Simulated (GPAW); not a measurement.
# A GW run on RbBr (Fm-3m) in GPAW, with inputs changed

Aim: change inputs of a GW run on RbBr (Fm-3m) and see what moves.

Method: PBE and many-body steps on it, plane waves, in GPAW 26.7.0.

The database entry behind the starting cell differs from later determinations by our own check (about 0.5 % short), so it need not match the best structure at ambient conditions.

### Step 1. The structure

It takes space group Fm-3m (No. 225, cubic). The conventional cell has a = 6.854 Å, b = 6.854 Å, c = 6.854 Å, α = 90.00°, β = 90.00°, γ = 90.00°. Nearest to Rb lie 6 Br at 3.43 Å. Br has 6 Rb at 3.43 Å nearest. Farther neighbours and most contacts between anions are not listed.

Structure file:

```xyz
2
Lattice="0.0000 3.4270 3.4270 3.4270 0.0000 3.4270 3.4270 3.4270 0.0000" Properties=species:S:1:pos:R:3 pbc="T T T"
Rb    0.0000    0.0000    0.0000
Br    3.4270    3.4270    3.4270
```

The cell and positions come from the Crystallography Open Database and are kept as given unless a step says otherwise.

### Step 2. Base

This step: GPAW 26.7.0; G0W0 on PBE, plane waves, PAW.

Now the one-shot GW correction: screening in the RPA, then the self-energy of the levels asked for.

Input file run.py:

```python
import json
import numpy as np
from gpaw.mpi import world
from gpaw.response.g0w0 import G0W0

gw = G0W0('full.gpw',
    filename='gw',
    kpts=[0],
    bands=(6, 10),
    ecut=105,
    nbands=196,
    integrate_gamma='WS',
    ppa=True)
gw.calculate()
res = {mode: {k: v for k, v in r.items() if k != 'sigma_eskwn'}
       for mode, r in gw.all_results.items()}

if world.rank == 0:
    with open('result.json', 'w') as f:
        json.dump(res, f, default=lambda x: x.tolist())
```

Run with:

```sh
$ mpirun -n 8 gpaw python run.py
```

Numbers of over 12 decimals in the logs are rounded to 6 here.

Log:

```text
Using integrator: PointIntegrator
FrequencyGridDescriptor(from 0.000+0.000j to 0.000+27.211j eV, 2 points)
Nonperiodic BCs:  [False False False]
Using integrator: PointIntegrator
FrequencyGridDescriptor(from 0.000+0.000j to 0.000+27.211j eV, 2 points)
Nonperiodic BCs:  [False False False]
  ___  _ _ _
 |   || | | |
 | | || | | |
 |__ ||_____|
 |___|

BZ k-points: Symmetries present (total): 48

  [... matrices ...]
64 k-points: 4 x 4 x 4 Monkhorst-Pack grid + [1/8,1/8,1/8]
8 k-points in the irreducible part of the Brillouin zone
       k-points in crystal coordinates                weights
   0:     0.00000000    0.00000000    0.00000000          1/64
   1:     0.25000000    0.25000000    0.00000000          6/64
   2:     0.25000000    0.25000000    0.25000000          8/64
   3:     0.50000000    0.25000000   -0.25000000          6/64
   4:     0.50000000    0.25000000    0.25000000         12/64
   5:     0.50000000    0.50000000    0.00000000          3/64
   6:     0.50000000    0.50000000    0.25000000         24/64
   7:     0.50000000    0.50000000    0.50000000          4/64

Distributing spins, k-points and bands (1 x 1 x 4) over 8 processes
Number of blocks: 1

Quasi particle states:
k-points (IBZ indices): [0]
Band range: (6, 10)
  [... matrices ...]
Computational parameters:
Plane wave cut-off: 105 eV
Number of bands: 196
Coulomb cutoff: None
Broadening: 0.1 eV

fxc modes: GW
Kernel: RPA
Using Godby-Needs plasmon-pole approximation:
  Fitting energy: i*E0, E0 = 1.000 Hartree
Summing all q:

Calculating screened Coulomb potential
No Coulomb truncation
FrequencyGridDescriptor(from 0.000+0.000j to 0.000+27.211j eV, 2 points)
Removing empty qpoint cache files...

Calculating chi0 body with:
    Ground state adapter containing:
    Number of spins: 1
    Number of kpoints: 64
    Number of irreducible kpoints: 8
    Number of completely occupied states: 8
    Number of partially occupied states: 8
    Occupied states memory: 1.6875 M / cpu

    Linear response parametrization:
    q_c: [0.0, 0.0, 0.0]
    Number of frequency points: 2
    Planewave cutoff: 105.0
    Number of bands: 196
    Number of planewaves: 181
    Broadening (eta): 1e-06
    comm.size: 8
    kncomm.size: 8
    blockcomm.size: 1

    Memory estimate of potentially large arrays:
        chi0_wGG: 0.999786 M / cpu
Integrating chi0 body.

Symmetries of q_c:
    Direct symmetries (Uq -> q): 48
    Indirect symmetries (TUq -> q): 0
In total 48 allowed symmetries.

  [... matrices ...]
8 groups of equivalent kpoints. 87.5% reduction.

Integral kind: response function
Integrating chi0 head and wings.

Symmetries of q_c:
    Direct symmetries (Uq -> q): 48
    Indirect symmetries (TUq -> q): 0
In total 48 allowed symmetries.

  [... matrices ...]
8 groups of equivalent kpoints. 87.5% reduction.

Integral kind: response function wings

Calculating chi0 body with:
    Ground state adapter containing:
    Number of spins: 1
    Number of kpoints: 64
    Number of irreducible kpoints: 8
    Number of completely occupied states: 8
    Number of partially occupied states: 8
    Occupied states memory: 1.6875 M / cpu

    Linear response parametrization:
[... the further q-points ...]

Results:
f:      Occupation numbers
eps:     KS-eigenvalues [eV]
vxc:     KS vxc [eV]
exx:     Exact exchange [eV]
sigma:   Self-energies [eV]
dsigma:  Self-energy derivatives
Z:       Renormalization factors
qp:      QP-energies [eV]

k-point 0 (0): (0.000, 0.000, 0.000)                GW
band       f     eps     vxc     exx   sigma  dsigma       Z      qp
                                                                   GW
   6   1.000  -0.082 -15.451 -19.335   1.653  -0.217   0.821  -1.915
   7   1.000  -0.082 -15.451 -19.335   1.653  -0.217   0.821  -1.915
   8   0.000   4.286  -7.670  -4.190  -2.831  -0.142   0.876   4.854
   9   0.000   7.203  -7.950  -3.803  -2.956  -0.146   0.873   8.242
```

Run time: 32 s. Hardware: 8 MPI ranks of Arm Neoverse V2, shared host; peak memory 2.3 GiB; 4.3 min of CPU time.

Numbers from this step:

```yaml
g0w0_gap_on_the_points_computed: 6.770 eV
least_direct_g0w0_gap_on_the_computed_points: 6.770 eV
z_at_the_valence_top: 0.8214
z_at_the_conduction_bottom: 0.8757
starting_gap_on_the_mesh: 4.368 eV
k_of_the_valence_top: 0, 0, 0
k_of_the_conduction_bottom: 0, 0, 0
```

The gap on the mesh goes from 4.37 eV to 6.77 eV, a correction of +2.40 eV.

### Step 3. No empty band in the sums

Changes to run.py since step 2:

```diff
@@ -9,4 +9,4 @@
     bands=(6, 10),
-    ecut=105,
-    nbands=196,
+    ecut=140,
+    nbands=8,
     integrate_gamma='WS',
```

Run with:

```sh
$ mpirun -n 8 gpaw python run.py
```

Log:

```text
Using integrator: PointIntegrator
FrequencyGridDescriptor(from 0.000+0.000j to 0.000+27.211j eV, 2 points)
Nonperiodic BCs:  [False False False]
Using integrator: PointIntegrator
FrequencyGridDescriptor(from 0.000+0.000j to 0.000+27.211j eV, 2 points)
Nonperiodic BCs:  [False False False]
  ___  _ _ _
 |   || | | |
 | | || | | |
 |__ ||_____|
 |___|

BZ k-points: Symmetries present (total): 48

  [... matrices ...]
64 k-points: 4 x 4 x 4 Monkhorst-Pack grid + [1/8,1/8,1/8]
8 k-points in the irreducible part of the Brillouin zone
       k-points in crystal coordinates                weights
   0:     0.00000000    0.00000000    0.00000000          1/64
   1:     0.25000000    0.25000000    0.00000000          6/64
   2:     0.25000000    0.25000000    0.25000000          8/64
[...]
6:     0.50000000    0.50000000    0.25000000         24/64
   7:     0.50000000    0.50000000    0.50000000          4/64

Distributing spins, k-points and bands (1 x 1 x 4) over 8 processes
Number of blocks: 1

Quasi particle states:
k-points (IBZ indices): [0]
Band range: (6, 10)
  [... matrices ...]
Computational parameters:
Plane wave cut-off: 140 eV
Number of bands: 8
Coulomb cutoff: None
Broadening: 0.1 eV

fxc modes: GW
Kernel: RPA
Using Godby-Needs plasmon-pole approximation:
  Fitting energy: i*E0, E0 = 1.000 Hartree
Summing all q:

Calculating screened Coulomb potential
No Coulomb truncation
FrequencyGridDescriptor(from 0.000+0.000j to 0.000+27.211j eV, 2 points)
Removing empty qpoint cache files...

Calculating chi0 body with:
    Ground state adapter containing:
    Number of spins: 1
    Number of kpoints: 64
    Number of irreducible kpoints: 8
    Number of completely occupied states: 8
    Number of partially occupied states: 8
    Occupied states memory: 1.6875 M / cpu

    Linear response parametrization:
    q_c: [0.0, 0.0, 0.0]
    Number of frequency points: 2
    Planewave cutoff: 140.0
    Number of bands: 8
    Number of planewaves: 307
    Broadening (eta): 1e-06
    comm.size: 8
    kncomm.size: 8
    blockcomm.size: 1

    Memory estimate of potentially large arrays:
        chi0_wGG: 2.876251 M / cpu
Integrating chi0 body.

Symmetries of q_c:
    Direct symmetries (Uq -> q): 48
    Indirect symmetries (TUq -> q): 0
In total 48 allowed symmetries.

  [... matrices ...]
8 groups of equivalent kpoints. 87.5% reduction.

Integral kind: response function
Integrating chi0 head and wings.

Symmetries of q_c:
    Direct symmetries (Uq -> q): 48
    Indirect symmetries (TUq -> q): 0
In total 48 allowed symmetries.

  [... matrices ...]
8 groups of equivalent kpoints. 87.5% reduction.

Integral kind: response function wings

Calculating chi0 body with:
    Ground state adapter containing:
    Number of spins: 1
    Number of kpoints: 64
    Number of irreducible kpoints: 8
    Number of completely occupied states: 8
    Number of partially occupied states: 8
    Occupied states memory: 1.6875 M / cpu

    Linear response parametrization:
[... the further q-points ...]

Results:
f:      Occupation numbers
eps:     KS-eigenvalues [eV]
vxc:     KS vxc [eV]
exx:     Exact exchange [eV]
sigma:   Self-energies [eV]
dsigma:  Self-energy derivatives
Z:       Renormalization factors
qp:      QP-energies [eV]

k-point 0 (0): (0.000, 0.000, 0.000)                GW
band       f     eps     vxc     exx   sigma  dsigma       Z      qp
                                                                   GW
   6   1.000  -0.082 -15.451 -19.335     nan     nan     nan     nan
   7   1.000  -0.082 -15.451 -19.335     nan     nan     nan     nan
   8   0.000   4.286  -7.670  -4.190     nan     nan     nan     nan
   9   0.000   7.203  -7.950  -3.803     nan     nan     nan     nan
```

The job ended after 9.9 s (8 MPI ranks; peak memory 2.1 GiB; 78 s of CPU time).

The run ended normally, though the input holds a fault or crude settings.

The fault put into this input: no empty band in the sums.

### Step 4. The runs together

Times are wall times on 8 MPI ranks of Arm Neoverse V2, shared host, good to a factor of about two.

```tsv
run	mesh	bands	screening cutoff (eV)	DFT gap (eV)	gap on the mesh (eV)	direct (eV)	time
base	4×4×4	196	105	4.368	6.770	6.770	32 s
```

### Step 5. What came out

```yaml
base: 6.770 eV
known_limits: not at the basis limit; no spin-orbit coupling
```

What this shows: Bands and cutoff are finite, so the gap is not at the basis limit. The miss can reach some tenths of an eV and take either sign; the mesh is an error of its own. These stock PAW sets were not made for GW; the filled d or f shell of Br lies in the frozen core, which bears on start and correction. In the G0W0 run levels were corrected at 1 k point alone, so a gap called «on the mesh» is the least over those, and an edge elsewhere would be missed. The many-body steps are scalar-relativistic: spin-orbit coupling is not in them.

[Paths, hosts, dates, memory and timing lines, banners, echoed tables and standing remarks are left out of the program output.]

[Logs are printed without paths, hosts, clocks, repeated set-up lines and the standing remarks that a program may print on its own settings, such as how far it seeks lower states.]

[Runs of the session that timed out or met a known fault of the program may be left out.]

[Hosts, paths, dates, database ids (printed as entryN), source tags and the programs' standing remarks are cut or masked in the printed files.]
